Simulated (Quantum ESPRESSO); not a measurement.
# CaS (Oldhamite): potentials for phonons

Wanted: the same phonon run on CaS (Oldhamite) at several levels.

Main program and level: Quantum ESPRESSO 7.5; DFT LDA, scalar-relativistic, plane waves, PseudoDojo norm-conserving pseudopotentials.

The database entry behind the starting cell differs from later determinations by our own check (0.1 to 0.3 % short, probably kX units), so it need not match the best structure at ambient conditions.

## (1) Set-up

The structure is cubic, space group Fm-3m (No. 225). The conventional cell has a = 5.686 Å, b = 5.686 Å, c = 5.686 Å, α = 90.00°, β = 90.00°, γ = 90.00°. Ca has 6 S at 2.84 Å nearest. S has 6 Ca at 2.84 Å nearest. Farther neighbours and most contacts between anions are not listed.

Coordinates:

```cif
data_structure
_symmetry_space_group_name_H-M 'Fm-3m'
_symmetry_Int_Tables_number 225
_cell_length_a 5.6860
_cell_length_b 5.6860
_cell_length_c 5.6860
_cell_angle_alpha 90.000
_cell_angle_beta 90.000
_cell_angle_gamma 90.000
_cell_volume 183.83
loop_
_atom_site_label
_atom_site_type_symbol
_atom_site_symmetry_multiplicity
_atom_site_Wyckoff_symbol
_atom_site_fract_x
_atom_site_fract_y
_atom_site_fract_z
_atom_site_occupancy
Ca1 Ca 4 a 0.00000 0.00000 0.00000 1
S1 S 4 b 0.50000 0.00000 0.00000 1
```

## (2) A probe with smearing

Before anything dear is run, a loose run with smearing shows whether this is a metal and how far the cell is from rest.

Contents of probe.in:

```
&CONTROL
  calculation = 'scf'
  prefix      = 'x'
  outdir      = './tmp'
  pseudo_dir  = './pseudo'
  tprnfor     = .true.
  tstress     = .true.
  verbosity   = 'high'
/
&SYSTEM
  ibrav       = 0
  nat         = 2
  ntyp        = 2
  ecutwfc     = 60.0
  occupations = 'smearing'
  smearing    = 'gaussian'
  degauss     = 0.01
/
&ELECTRONS
  conv_thr         = 1.0d-07
  mixing_beta      = 0.7
  electron_maxstep = 100
/
ATOMIC_SPECIES
 Ca     40.0780  Ca.upf
 S      32.0600  S.upf
CELL_PARAMETERS angstrom
     0.000000000    2.843000000    2.843000000
     2.843000000    0.000000000    2.843000000
     2.843000000    2.843000000    0.000000000
ATOMIC_POSITIONS crystal
 Ca     0.000000000   0.000000000   0.000000000
 S      0.500000000   0.500000000   0.500000000
K_POINTS automatic
 6 6 6 0 0 0
```

Launch:

```bash
$ OMP_NUM_THREADS=1 mpirun -n 4 pw.x -nk 4 -in probe.in > probe.out
```

Output:

```text
[banners, grids, parts of the stress and lines that vanish by symmetry left out]
Program PWSCF v.7.5
     Message from routine setup:
     using ibrav=0 with symmetry is DISCOURAGED, use correct ibrav instead
[...]
kinetic-energy cutoff     =      60.0000  Ry
     charge density cutoff     =     240.0000  Ry
     scf convergence threshold =      1.0E-07
[...]
Exchange-correlation= SLA  PW   NOGX NOGC
                           (   1   4   0   0   0   0   0)
[...]
48 Sym. Ops., with inversion, found
[...]
(     0          1          0      )
                  (     0          0          1      )
[...]
( -0.0000000  1.0000000  0.0000000 )
                  ( -0.0000000  0.0000000  1.0000000 )
[...]
(     1          0         -1      )
                  (     0          0         -1      )
[...]
(    -1          1          0      )
                  (     0          1         -1      )
[...]
( -1.0000000  0.0000000 -0.0000000 )
                  ( -0.0000000  1.0000000 -0.0000000 )
[...]
number of k points=    16  Gaussian smearing, width (Ry)=  0.0100
[...]
c_bands:  2 eigenvalues not converged
[...]
End of self-consistent calculation
[...]
the Fermi energy is     7.0874 ev
!    total energy              =     -99.79695371 Ry
[...]
convergence has been achieved in   7 iterations
[...]
atom    1 type  1   force =     0.00000000    0.00000000    0.00000000
     atom    2 type  2   force =     0.00000000    0.00000000    0.00000000
[...]
Total force =     0.000000     Total SCF correction =     0.000000
[...]
total   stress  (Ry/bohr**3)                   (kbar)     P=      -40.14
[...]
XML data file, charge density, pseudopotentials, collected wavefunctions

   JOB DONE.
```

It took 2.7 s on 4 MPI ranks of Arm Neoverse V2, shared host.

Read from the output:

```
volume per atom   : 22.98 Å³
pressure          : -4.014 GPa
gap on the k-mesh : 2.140 eV
```

A gap of 2.1 eV opens on this mesh, so the crystal is taken as an insulator; the start stands at -4.0 GPa.

## (3) Relaxing the cell and atoms

The harmonic expansion starts where the forces on the atoms vanish, and stress shifts the frequencies, so cell and atoms are relaxed with tight thresholds.

Contents of relax.in:

```
&CONTROL
  calculation   = 'vc-relax'
  prefix        = 'x'
  outdir        = './tmp'
  pseudo_dir    = './pseudo'
  tprnfor       = .true.
  tstress       = .true.
  forc_conv_thr = 2.0d-05
  etot_conv_thr = 1.0d-07
  nstep         = 40
/
&SYSTEM
  ibrav       = 0
  nat         = 2
  ntyp        = 2
  ecutwfc     = 60.0
  occupations = 'fixed'
  nbnd        = 10
/
&ELECTRONS
  conv_thr         = 1.0d-11
  mixing_beta      = 0.7
  electron_maxstep = 100
/
&IONS
/
&CELL
  press_conv_thr = 0.2
/
ATOMIC_SPECIES
 Ca     40.0780  Ca.upf
 S      32.0600  S.upf
CELL_PARAMETERS angstrom
     0.000000000    2.843000000    2.843000000
     2.843000000    0.000000000    2.843000000
     2.843000000    2.843000000    0.000000000
ATOMIC_POSITIONS crystal
 Ca     0.000000000   0.000000000   0.000000000
 S      0.500000000   0.500000000   0.500000000
K_POINTS automatic
 8 8 8 0 0 0
```

Launch:

```bash
$ OMP_NUM_THREADS=1 mpirun -n 4 pw.x -nk 4 -in relax.in > relax.out
```

Output:

```text
[banners, grids, parts of the stress and lines that vanish by symmetry left out]
[banner, memory and clock lines left out]
Program PWSCF v.7.5

[...]
kinetic-energy cutoff     =      60.0000  Ry
     charge density cutoff     =     240.0000  Ry
     scf convergence threshold =      1.0E-11
[...]
energy convergence thresh.=      1.0E-07
     force convergence thresh. =      2.0E-05
     press convergence thresh. =      2.0E-01
     Exchange-correlation= SLA  PW   NOGX NOGC
                           (   1   4   0   0   0   0   0)
[...]
48 Sym. Ops., with inversion, found
[...]
number of k points=    29
[...]
c_bands:  1 eigenvalues not converged
[...]
End of self-consistent calculation
[...]
highest occupied, lowest unoccupied level (ev):     5.8594    8.0012
!    total energy              =     -99.79699928 Ry
[...]
convergence has been achieved in  11 iterations
[...]
atom    1 type  1   force =     0.00000000    0.00000000   -0.00000000
     atom    2 type  2   force =     0.00000000    0.00000000   -0.00000000
     Total force =     0.000000     Total SCF correction =     0.000000
[...]
total   stress  (Ry/bohr**3)                   (kbar)     P=      -40.24
[...]
number of bfgs steps    =   0
[...]
CELL_PARAMETERS (angstrom)
[...]
ATOMIC_POSITIONS (crystal)
Ca              -0.0000000000       -0.0000000000        0.0000000000
S                0.5000000000        0.5000000000        0.5000000000
[...]
New effective cutoffs (rho, wfc):  242.32   60.81
[...]
End of self-consistent calculation
[...]
highest occupied, lowest unoccupied level (ev):     6.0777    8.1702
!    total energy              =     -99.79849203 Ry
[...]
convergence has been achieved in   7 iterations
[...]
atom    1 type  1   force =     0.00000000    0.00000000   -0.00000000
     atom    2 type  2   force =    -0.00000000   -0.00000000    0.00000000
     Total force =     0.000000     Total SCF correction =     0.000000
[...]
total   stress  (Ry/bohr**3)                   (kbar)     P=      -29.07
[...]
number of bfgs steps    =   1
[...]
CELL_PARAMETERS (angstrom)
[...]
ATOMIC_POSITIONS (crystal)
Ca              -0.0000000000        0.0000000000        0.0000000000
S                0.5000000000        0.5000000000        0.5000000000
[...]
New effective cutoffs (rho, wfc):  247.40   62.09
[...]
End of self-consistent calculation
[...]
highest occupied, lowest unoccupied level (ev):     6.4178    8.4301
!    total energy              =     -99.79975219 Ry
[...]
convergence has been achieved in  10 iterations
[...]
atom    1 type  1   force =    -0.00000000    0.00000000   -0.00000000
     atom    2 type  2   force =     0.00000000    0.00000000    0.00000000
     Total force =     0.000000     Total SCF correction =     0.000000
[...]
total   stress  (Ry/bohr**3)                   (kbar)     P=      -10.23
[...]
number of bfgs steps    =   2
[...]
CELL_PARAMETERS (angstrom)
[...]
ATOMIC_POSITIONS (crystal)
[...]
New effective cutoffs (rho, wfc):  250.14   62.78
[...]
End of self-consistent calculation
[...]
highest occupied, lowest unoccupied level (ev):     6.6028    8.5698
!    total energy              =     -99.79990948 Ry
[...]
convergence has been achieved in  10 iterations
[...]
atom    1 type  1   force =     0.00000000    0.00000000   -0.00000000
     atom    2 type  2   force =     0.00000000    0.00000000    0.00000000
     Total force =     0.000000     Total SCF correction =     0.000000
[...]
total   stress  (Ry/bohr**3)                   (kbar)     P=        0.78
[...]
number of bfgs steps    =   3
[...]
CELL_PARAMETERS (angstrom)
[...]
ATOMIC_POSITIONS (crystal)
[...]
New effective cutoffs (rho, wfc):  249.95   62.73
[...]
End of self-consistent calculation
[...]
highest occupied, lowest unoccupied level (ev):     6.5897    8.5599
!    total energy              =     -99.79991034 Ry
[...]
convergence has been achieved in   9 iterations
[...]
atom    1 type  1   force =     0.00000000   -0.00000000    0.00000000
     atom    2 type  2   force =    -0.00000000    0.00000000   -0.00000000
     Total force =     0.000000     Total SCF correction =     0.000000
[...]
total   stress  (Ry/bohr**3)                   (kbar)     P=       -0.02
[...]
number of bfgs steps    =   4
[...]
small trust_radius: resetting bfgs history
[...]
CELL_PARAMETERS (angstrom)
[...]
ATOMIC_POSITIONS (crystal)
[...]
New effective cutoffs (rho, wfc):  249.95   62.73
[...]
End of self-consistent calculation
[...]
highest occupied, lowest unoccupied level (ev):     6.5898    8.5600
!    total energy              =     -99.79991034 Ry
[...]
convergence has been achieved in   3 iterations
[...]
atom    1 type  1   force =     0.00000000    0.00000000   -0.00000000
     atom    2 type  2   force =    -0.00000000    0.00000000    0.00000000
     Total force =     0.000000     Total SCF correction =     0.000000
[...]
total   stress  (Ry/bohr**3)                   (kbar)     P=       -0.01
[...]
bfgs converged in   6 scf cycles and   5 bfgs steps
[...]
End of BFGS Geometry Optimization
     Final enthalpy           =     -99.7999103426 Ry
     File ./tmp/x.bfgs deleted, as requested
[...]
CELL_PARAMETERS (angstrom)
[...]
ATOMIC_POSITIONS (crystal)
Ca              -0.0000000000       -0.0000000000        0.0000000000
S                0.5000000000        0.5000000000        0.5000000000
[...]
Final scf calculation at the relaxed structure.
[...]
kinetic-energy cutoff     =      60.0000  Ry
     charge density cutoff     =     240.0000  Ry
     scf convergence threshold =      1.0E-13
[...]
press convergence thresh. =      2.0E-01
     Exchange-correlation= SLA  PW   NOGX NOGC
                           (   1   4   0   0   0   0   0)
[...]
48 Sym. Ops., with inversion, found
[...]
number of k points=    29
[...]
c_bands:  2 eigenvalues not converged
     c_bands:  2 eigenvalues not converged
     c_bands:  2 eigenvalues not converged
     c_bands:  1 eigenvalues not converged
     c_bands:  1 eigenvalues not converged
     c_bands:  2 eigenvalues not converged
     c_bands:  2 eigenvalues not converged
[...]
End of self-consistent calculation
[...]
highest occupied, lowest unoccupied level (ev):     6.5898    8.5600
!    total energy              =     -99.79977156 Ry
[...]
convergence has been achieved in  13 iterations
[...]
atom    1 type  1   force =    -0.00000000   -0.00000000    0.00000000
     atom    2 type  2   force =    -0.00000000    0.00000000    0.00000000
     Total force =     0.000000     Total SCF correction =     0.000000
[...]
total   stress  (Ry/bohr**3)                   (kbar)     P=       -0.71
[...]
XML data file, charge density, pseudopotentials, collected wavefunctions
```

The job ended after 22 s (4 MPI ranks).

Step by step:

| step | energy less that of the first step (eV) | largest force (eV/Å) | pressure (GPa) | volume (Å³) |
| --- | --- | --- | --- | --- |
| 1 | 0.0000 | 0.0000 | -4.02 | 45.96 |
| 2 | -0.0203 | 0.0000 | -2.91 | 45.02 |
| 3 | -0.0375 | 0.0000 | -1.02 | 43.64 |
| 4 | -0.0396 | 0.0000 | 0.08 | 42.93 |
| 5 | -0.0396 | 0.0000 | 0.00 | 42.98 |
| 6 | -0.0396 | 0.0000 | 0.00 | 42.98 |
| 7 | -0.0377 | 0.0000 | -0.07 | 42.98 |

| conventional cell, symmetrised | before | after | change |
| --- | --- | --- | --- |
| a (Å) | 5.686 | 5.560 | -2.2 % |
| b (Å) | 5.686 | 5.560 | -2.2 % |
| c (Å) | 5.686 | 5.560 | -2.2 % |
| volume (Å³/atom) | 22.98 | 21.49 | -6.5 % |

Final coordinates:

```cif
data_structure
_symmetry_space_group_name_H-M 'P 1'
_symmetry_Int_Tables_number 1
_cell_length_a 3.9317
_cell_length_b 3.9317
_cell_length_c 3.9317
_cell_angle_alpha 60.000
_cell_angle_beta 60.000
_cell_angle_gamma 60.000
_cell_volume 42.98
loop_
_atom_site_label
_atom_site_type_symbol
_atom_site_fract_x
_atom_site_fract_y
_atom_site_fract_z
_atom_site_occupancy
Ca1 Ca 0.00000 0.00000 0.00000 1
S2 S 0.50000 0.50000 0.50000 1
```

The last row of the table of steps is pw.x's closing run on a basis chosen anew for the final cell, so its energy can jump.

Numbers from this step:

```
volume per atom   : 21.49 Å³
pressure          : -0.071 GPa
gap on the k-mesh : 1.970 eV
```

The volume changes by -6.5 % from the cell with which this run began.

## (4) Self-consistent run for the response

The response is built on this ground state, so it is converged far tighter than an energy would need. With a gap, occupations are fixed, which also allows the response to an electric field.

Contents of scf.in:

```
&CONTROL
  calculation = 'scf'
  prefix      = 'x'
  outdir      = './tmp'
  pseudo_dir  = './pseudo'
  tprnfor     = .true.
  tstress     = .true.
/
&SYSTEM
  ibrav       = 0
  nat         = 2
  ntyp        = 2
  ecutwfc     = 60.0
  occupations = 'fixed'
  nbnd        = 10
/
&ELECTRONS
  conv_thr         = 1.0d-12
  mixing_beta      = 0.7
  electron_maxstep = 100
/
ATOMIC_SPECIES
 Ca     40.0780  Ca.upf
 S      32.0600  S.upf
CELL_PARAMETERS angstrom
     0.000000000    2.780134381    2.780134381
     2.780134381    0.000000000    2.780134381
     2.780134381    2.780134381    0.000000000
ATOMIC_POSITIONS crystal
 Ca     0.000000000   0.000000000   0.000000000
 S      0.500000000   0.500000000   0.500000000
K_POINTS automatic
 8 8 8 0 0 0
```

Launch:

```bash
$ OMP_NUM_THREADS=1 mpirun -n 4 pw.x -nk 4 -in scf.in > scf.out
```

Output:

```text
[banners, grids, parts of the stress and lines that vanish by symmetry left out]
[banner, memory and clock lines left out]
Program PWSCF v.7.5

[...]
kinetic-energy cutoff     =      60.0000  Ry
     charge density cutoff     =     240.0000  Ry
     scf convergence threshold =      1.0E-12
[...]
Exchange-correlation= SLA  PW   NOGX NOGC
                           (   1   4   0   0   0   0   0)
[...]
48 Sym. Ops., with inversion, found
[...]
number of k points=    29
[...]
End of self-consistent calculation
[...]
highest occupied, lowest unoccupied level (ev):     6.5898    8.5600
!    total energy              =     -99.79977157 Ry
[...]
convergence has been achieved in  13 iterations
[...]
atom    1 type  1   force =     0.00000000    0.00000000   -0.00000000
     atom    2 type  2   force =    -0.00000000   -0.00000000    0.00000000
     Total force =     0.000000     Total SCF correction =     0.000000
[...]
total   stress  (Ry/bohr**3)                   (kbar)     P=       -0.71
[...]
XML data file, charge density, pseudopotentials, collected wavefunctions
```

Wall time 5.2 s (4 MPI ranks).

The cell stands at -0.071 GPa, close enough for phonons.

(Continued in part 2 of 3.)

[Host names and launcher messages were left out of these logs when they were recorded.]

[Logs are printed without paths, hosts, clocks, repeated set-up lines and the standing remarks that a program may print on its own settings, such as how far it seeks lower states.]

[Hosts, paths, dates, database ids (printed as entryN), source tags and the programs' standing remarks are cut or masked in the printed files.]
